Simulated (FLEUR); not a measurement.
## CeAs: which magnetic order is lowest

Does CeAs prefer parallel or opposed moments?

Method: PBE with U = 6.7 eV, J = 0.7 eV on Ce f; all-electron FLAPW, Dirac cores, scalar-relativistic bands, in FLEUR MaX-R8.1.

## Step 1: The structure

Symmetry: Fm-3m, No. 225, cubic system. The conventional cell has a = 6.060 Å, b = 6.060 Å, c = 6.060 Å, α = 90.00°, β = 90.00°, γ = 90.00°. Ce has 6 As at 3.03 Å nearest. Nearest to As lie 6 Ce at 3.03 Å. Farther neighbours are not listed.

As a file:

```cif
data_structure
_symmetry_space_group_name_H-M 'P 1'
_symmetry_Int_Tables_number 1
_cell_length_a 4.2851
_cell_length_b 4.2851
_cell_length_c 4.2851
_cell_angle_alpha 60.000
_cell_angle_beta 60.000
_cell_angle_gamma 60.000
_cell_volume 55.64
loop_
_atom_site_label
_atom_site_type_symbol
_atom_site_fract_x
_atom_site_fract_y
_atom_site_fract_z
_atom_site_occupancy
Ce1 Ce 0.00000 0.00000 0.00000 1
As2 As 0.50000 0.50000 0.50000 1
```

## Step 2: Order 1, typed as ferro +

The parallel start comes first: it shows whether parallel moments hold. A Hubbard U acts on the open shell, since semilocal functionals spread its electrons too much.

The file n_mmp_mat seeds the f occupations with whole cubic orbitals by Hund's first rule, so that the U acts from the first pass. inpgen writes inp.xml from crystal.txt; cutoffs, mixing, functional, smearing and local orbitals are then set in the file. The k list default-1 (kpts.xml, not shown) is a Γ-centred 6×6×6 mesh; where the ranks do not divide the number of points, some are split in two of half the weight.

Input file inp.xml:

```
<?xml version="1.0" encoding="UTF-8" standalone="no"?>
<fleurInput fleurInputVersion="0.39">
   <comment>
      CeAs
   </comment>
   <calculationSetup>
      <cutoffs Kmax="3.6" Gmax="10.8" GmaxXC="10.8" numbands="0"/>
      <scfLoop itmax="130" minDistance="0.0001" maxIterBroyd="15" imix="Anderson" alpha="0.05" precondParam="0.0" spinf="2.0" sdNocoIR="T"/>
      <coreElectrons ctail="T" frcor="F" kcrel="0" coretail_lmax="0"/>
      <xcFunctional name="pbe" relativisticCorrections="F"/>
      <magnetism jspins="2"/>
      <soc l_soc="F" theta="0.0" phi="0.0" spav="F"/>
      <expertModes spex="0" secvar="F"/>
      <geometryOptimization l_f="F" forcealpha="1.0" forcemix="BFGS" epsdisp="0.00001" epsforce="0.00001"/>
      <ldaU l_linMix="F" mixParam="0.05" spinf="1.0"/>
   </calculationSetup>
   <cell>
      <bzIntegration valenceElectrons="27.0" mode="hist" fermiSmearingEnergy="0.00183747">
         <kPointListSelection listName="default-1"/>
         <xi:include xmlns:xi="http://www.w3.org/2001/XInclude" href="kpts.xml"> </xi:include>
      </bzIntegration>
      <xi:include xmlns:xi="http://www.w3.org/2001/XInclude" href="sym.xml"> </xi:include>
      <bulkLattice scale="1.0">
         <bravaisMatrix>
            <row-1>    0.0000000000000000     5.7258701575379991     5.7258701575379991</row-1>
            <row-2>    5.7258701575379991     0.0000000000000000     5.7258701575379991</row-2>
            <row-3>    5.7258701575379991     5.7258701575379991     0.0000000000000000</row-3>
         </bravaisMatrix>
      </bulkLattice>
   </cell>
   <atomSpecies>
      <species name="Cerium (Ce1.001" element="Ce" atomicNumber="58">
         <mtSphere radius="2.79" gridPoints="923" logIncrement="0.014"/>
         <atomicCutoffs lmax="10" lnonsphr="8"/>
         <electronConfig flipSpins="F">
            <coreConfig>(1s1/2) (2s1/2) (2p1/2) (2p3/2) (3s1/2) (3p1/2) (3p3/2) (4s1/2) (3d3/2) (3d5/2) (4p1/2) (4p3/2) (4d3/2) (4d5/2)</coreConfig>
            <valenceConfig>(5s1/2) (5p1/2) (5p3/2) (6s1/2) (5d3/2) (5d5/2) (4f5/2) (4f7/2)</valenceConfig>
            <stateOccupation state="(5d3/2)" spinUp="0.2" spinDown="0.2"/>
            <stateOccupation state="(5d5/2)" spinUp="0.3005" spinDown="0.2995"/>
            <stateOccupation state="(4f5/2)" spinUp="0.4285714285714" spinDown="0.0"/>
            <stateOccupation state="(4f7/2)" spinUp="0.5714285714286" spinDown="0.0"/>
         </electronConfig>
         <energyParameters s="6" p="6" d="5" f="4"/>
         <ldaU l="3" U="6.7" J="0.7" l_amf="F"/>
         <lo type="SCLO" l="0" n="5" eDeriv="0"/>
         <lo type="SCLO" l="1" n="5" eDeriv="0"/>
      </species>
      <species name="Arsenic (As)" element="As" atomicNumber="33">
         <mtSphere radius="2.79" gridPoints="923" logIncrement="0.014"/>
         <atomicCutoffs lmax="10" lnonsphr="8"/>
         <electronConfig flipSpins="F">
            <coreConfig>(1s1/2) (2s1/2) (2p1/2) (2p3/2) (3s1/2) (3p1/2) (3p3/2)</coreConfig>
            <valenceConfig>(4s1/2) (3d3/2) (3d5/2) (4p1/2) (4p3/2)</valenceConfig>
            <stateOccupation state="(4p1/2)" spinUp="0.500000" spinDown="0.500000"/>
            <stateOccupation state="(4p3/2)" spinUp="1.000000" spinDown="1.000000"/>
         </electronConfig>
         <energyParameters s="4" p="4" d="3" f="4"/>
      </species>
   </atomSpecies>
   <atomGroups>
      <atomGroup species="Cerium (Ce1.001">
         <relPos label="                   1">.0000000000 .0000000000 .0000000000</relPos>
         <force calculate="T" relaxXYZ="TTT"/>
      </atomGroup>
      <atomGroup species="Arsenic (As)">
         <relPos label="                   2">1.000/2.000 1.000/2.000 1.000/2.000</relPos>
         <force calculate="T" relaxXYZ="TTT"/>
      </atomGroup>
   </atomGroups>
   <output dos="F" band="F" slice="F">
      <bandDOS minEnergy="-.5*Htr" maxEnergy="0.5*Htr" sigma="0.015" storeEVData="T"/>
      <plotting iplot="0" polar="F">
         <plot TwoD="T" vec1="  1.0  0.0  0.0" vec2="  0.0  1.0  0.0" vec3="  0.0  0.0  1.0" zero="  0.0  0.0  0.0" file="plot"/>
      </plotting>
      <moessbauerParams electricFieldGradient="F" isomerShift="F" coreHyperfine="F" valenceHyperfine="F"/>
   </output>
</fleurInput>
```

Input file crystal.txt:

```
CeAs
&input film=F cartesian=F /
0.00000000000  3.03000000000  3.03000000000
3.03000000000  0.00000000000  3.03000000000
3.03000000000  3.03000000000  0.00000000000
1.8897261246
1.0 1.0 1.0

2
58 0.00000000000  0.00000000000  0.00000000000 : 1.001
33 0.50000000000  0.50000000000  0.50000000000

&kpt div1=6 div2=6 div3=6 gamma=T /
```

On the command line:

```
$ OMP_NUM_THREADS=1 inpgen -f crystal.txt > inpgen.log  # inp.xml is then edited as shown
$ OMP_NUM_THREADS=1 mpirun -n 4 fleur_MPI > fleur.log
```

What it wrote:

```text
Welcome to FLEUR        (www.flapw.de)
      MaX-Release 8.1          (www.max-centre.eu)

 ========== k-point set info ==========
 Selected k-point list: default-1
 k-point list type: mesh
 6 x 6 x 6
 Number of k points: 16

 ------------Calculation Setup---------------------------
 Number of MPI-tasks      :            4
 Number of PE/node        :            4
 Number of OMP-threads    :            1
 k-points in parallel     :            4
 pe's per k-point         :            1
 No of k-point loops      :            4
 Eigenvalue solver        :       lapack
 Number of basis functions:          319
 Approximate size of matrices (H+S) per k-point:         0.002 GB
 --------------------------------------------------------
 Iteration:     1   Distance:      17.46362683 me/bohr^3
 Iteration:     2   Distance:      16.54490818 me/bohr^3
 Iteration:     3   Distance:       5.17597210 me/bohr^3
 Iteration:     4   Distance:       1.56707066 me/bohr^3
 Iteration:     5   Distance:       1.31278441 me/bohr^3
 Iteration:     6   Distance:       0.13149994 me/bohr^3
 Iteration:     7   Distance:       0.12813165 me/bohr^3
 Iteration:     8   Distance:       0.02597590 me/bohr^3
 Iteration:     9   Distance:       0.02851342 me/bohr^3
 Iteration:    10   Distance:       0.01410393 me/bohr^3
 Iteration:    11   Distance:       0.00291703 me/bohr^3
 Iteration:    12   Distance:       0.00278913 me/bohr^3
 Iteration:    13   Distance:       0.00084035 me/bohr^3
 Iteration:    14   Distance:       0.00029147 me/bohr^3
 Iteration:    15   Distance:       0.00010948 me/bohr^3
 Iteration:    16   Distance:       0.00010552 me/bohr^3
 Iteration:    17   Distance:       0.00005522 me/bohr^3

 ********************************************************************
 Run finished successfully
 Stop message:
   all done
 ********************************************************************

--- out.xml (last complete iteration) ---
<iteration numberForCurrentRun="   17" overallNumber="   17">
         [... left out ...]
         <bandgap value="0.0549199923" units="eV"/>
         <sumValenceSingleParticleEnergies value="-11.7431348684" units="Htr"/>
         <FermiEnergy value="0.3095443267" units="Htr"/>
         <valenceDensity>
            <mtCharges spin="1">
               <mtCharge atomType="1" total="5.3071979" s="1.0301087" p="2.8781455" d="0.3705426" f="1.0257940"/>
               <mtCharge atomType="2" total="7.3353462" s="0.8331379" p="1.4814409" d="5.0098864" f="0.0075484"/>
            </mtCharges>
            <mtCharges spin="2">
               <mtCharge atomType="1" total="4.3045271" s="1.0291001" p="2.8741333" d="0.3574644" f="0.0410969"/>
               <mtCharge atomType="2" total="7.3534853" s="0.8344493" p="1.4986180" d="5.0096828" f="0.0075098"/>
            </mtCharges>
            <spinDependentCharge spin="1" total="14.0072892" interstitial="1.3647451" mtSpheres="12.6425441"/>
            <spinDependentCharge spin="2" total="12.9927108" interstitial="1.3346984" mtSpheres="11.6580124"/>
            <totalCharge value="27.0000000000"/>
         </valenceDensity>
         [... left out ...]
         <allElectronCharges>
            <spinDependentCharge spin="1" total="46.0072892" interstitial="1.3648195" mtSpheres="44.6424696"/>
            <spinDependentCharge spin="2" total="44.9927108" interstitial="1.3347746" mtSpheres="43.6579363"/>
            <totalCharge value="90.9999999798"/>
         </allElectronCharges>
         <magneticMomentsInMTSpheres units="muBohr">
            <globalMagMoment atomType="1" vec="0.00000   0.00000   1.00267"/>
            <localMagMoment atomType="1" vec="0.00000   0.00000   1.00267"/>
            <globalMagMoment atomType="2" vec="0.00000   0.00000  -0.01814"/>
            <localMagMoment atomType="2" vec="0.00000   0.00000  -0.01814"/>
         </magneticMomentsInMTSpheres>
         <moessbauerParams unitsHFF="kG" unitsIS="e/bohr^3" unitsEFG="Htr/bohr^2">
         </moessbauerParams>
         <totalEnergy value="   -11126.5436465351" units="Htr">
            <sumOfEigenvalues value="    -6771.4631102653">
               <coreElectrons value="-6759.7199753969"/>
               <valenceElectrons value="-11.7431348684"/>
            </sumOfEigenvalues>
            <densityCoulombPotentialIntegral value="-18211.2911393704"/>
            <densityEffectivePotentialIntegral value="-18595.2123358593"/>
            <chargeDenXCDenIntegral value="-294.2616006384"/>
            <FockExchangeEnergyValence value="0.0000000000"/>
            <FockExchangeEnergyCore value="0.0000000000"/>
            <atomTypeDependentContributions atomType="1">
               <electronNucleiInteractionDifferentMTs value="10781.2851303718"/>
               <MadelungTerm value="-31.4808273928"/>
            </atomTypeDependentContributions>
            <atomTypeDependentContributions atomType="2">
               <electronNucleiInteractionDifferentMTs value="2730.1256133315"/>
               <MadelungTerm value="-7.6000191052"/>
            </atomTypeDependentContributions>
            <dftUCorrection value="-0.1058883958"/>
            <tkbTimesEntropy value="0.0000545859"/>
            <freeEnergy value="-11126.5437011211"/>
            <extrapolationTo0K value="-11126.5436738281"/>
         </totalEnergy>
         <ldaUDensityMatrix>
            <densityMatrixFor spin="1" atomType="1" uIndex="1" l="3" U="6.70000000" J="0.70000000">
               (+0.00930,+0.00000) (+0.00000,+0.00000) (+0.00000,+0.00000) (+0.00000,+0.00000) (+0.00466,+0.00000) (+0.00000,+0.00000) (+0.00000,+0.00000)
               (+0.00000,+0.00000) (+0.49025,+0.00000) (+0.00000,+0.00000) (+0.00000,+0.00000) (+0.00000,+0.00000) (-0.48696,+0.00000) (+0.00000,+0.00000)
               (+0.00000,+0.00000) (+0.00000,+0.00000) (+0.00689,+0.00000) (+0.00000,+0.00000) (+0.00000,+0.00000) (+0.00000,+0.00000) (+0.00466,+0.00000)
               (+0.00000,+0.00000) (+0.00000,+0.00000) (+0.00000,+0.00000) (+0.01290,+0.00000) (+0.00000,+0.00000) (+0.00000,+0.00000) (+0.00000,+0.00000)
               (+0.00466,+0.00000) (+0.00000,+0.00000) (+0.00000,+0.00000) (+0.00000,+0.00000) (+0.00689,+0.00000) (+0.00000,+0.00000) (+0.00000,+0.00000)
               (+0.00000,+0.00000) (-0.48696,+0.00000) (+0.00000,+0.00000) (+0.00000,+0.00000) (+0.00000,+0.00000) (+0.49025,+0.00000) (+0.00000,+0.00000)
               (+0.00000,+0.00000) (+0.00000,+0.00000) (+0.00466,+0.00000) (+0.00000,+0.00000) (+0.00000,+0.00000) (+0.00000,+0.00000) (+0.00930,+0.00000)
            </densityMatrixFor>
            <densityMatrixFor spin="2" atomType="1" uIndex="1" l="3" U="6.70000000" J="0.70000000">
               (+0.00764,+0.00000) (+0.00000,+0.00000) (+0.00000,+0.00000) (+0.00000,+0.00000) (+0.00323,+0.00000) (+0.00000,+0.00000) (+0.00000,+0.00000)
               (+0.00000,+0.00000) (+0.00186,+0.00000) (+0.00000,+0.00000) (+0.00000,+0.00000) (+0.00000,+0.00000) (+0.00161,+0.00000) (+0.00000,+0.00000)
               (+0.00000,+0.00000) (+0.00000,+0.00000) (+0.00597,+0.00000) (+0.00000,+0.00000) (+0.00000,+0.00000) (+0.00000,+0.00000) (+0.00323,+0.00000)
               (+0.00000,+0.00000) (+0.00000,+0.00000) (+0.00000,+0.00000) (+0.01014,+0.00000) (+0.00000,+0.00000) (+0.00000,+0.00000) (+0.00000,+0.00000)
               (+0.00323,+0.00000) (+0.00000,+0.00000) (+0.00000,+0.00000) (+0.00000,+0.00000) (+0.00597,+0.00000) (+0.00000,+0.00000) (+0.00000,+0.00000)
               (+0.00000,+0.00000) (+0.00161,+0.00000) (+0.00000,+0.00000) (+0.00000,+0.00000) (+0.00000,+0.00000) (+0.00186,+0.00000) (+0.00000,+0.00000)
               (+0.00000,+0.00000) (+0.00000,+0.00000) (+0.00323,+0.00000) (+0.00000,+0.00000) (+0.00000,+0.00000) (+0.00000,+0.00000) (+0.00764,+0.00000)
            </densityMatrixFor>
         </ldaUDensityMatrix>
         <ldaUDensityMatrixConvergence>
            <distance spin="1" distance="0.000001"/>
            <distance spin="2" distance="0.000000"/>
         </ldaUDensityMatrixConvergence>
         <densityConvergence units="me/bohr^3">
            <chargeDensity spin="1" distance="0.0000466422"/>
            <chargeDensity spin="2" distance="0.0000292979"/>
            <overallChargeDensity distance="0.0000552213"/>
            <spinDensity distance="0.0000549393"/>
         </densityConvergence>
      </iteration>
```

The job ended after 13 s (4 MPI ranks of Arm Neoverse V1, shared host; peak memory 0.24 GiB).

Numbers from this step:

```yaml
free_energy: -302768.6782 eV
program_s_band_gap_on_this_mesh_in_a_metal_only_a_level_spacing: 0.05492 eV
magnetization: 1.015 μB
final_state: ferromagnetic
largest_moment: 1.003 μB
```

After 17 cycles the largest moment stands at 1.00 μB.

[end of part 1 of 3]

[Logs and program files are shortened in this print: banners, set-up blocks, solver, clock and traceback lines can be left out without a mark of their own.]

[Logs are printed without paths, hosts, clocks, repeated set-up lines and the standing remarks that a program may print on its own settings, such as how far it seeks lower states.]

[Hosts, paths, dates, database ids (printed as entryN), source tags and the programs' standing remarks are cut or masked in the printed files.]

[Where a cell is said to come from a database of computed structures, the database is the Materials Project.]
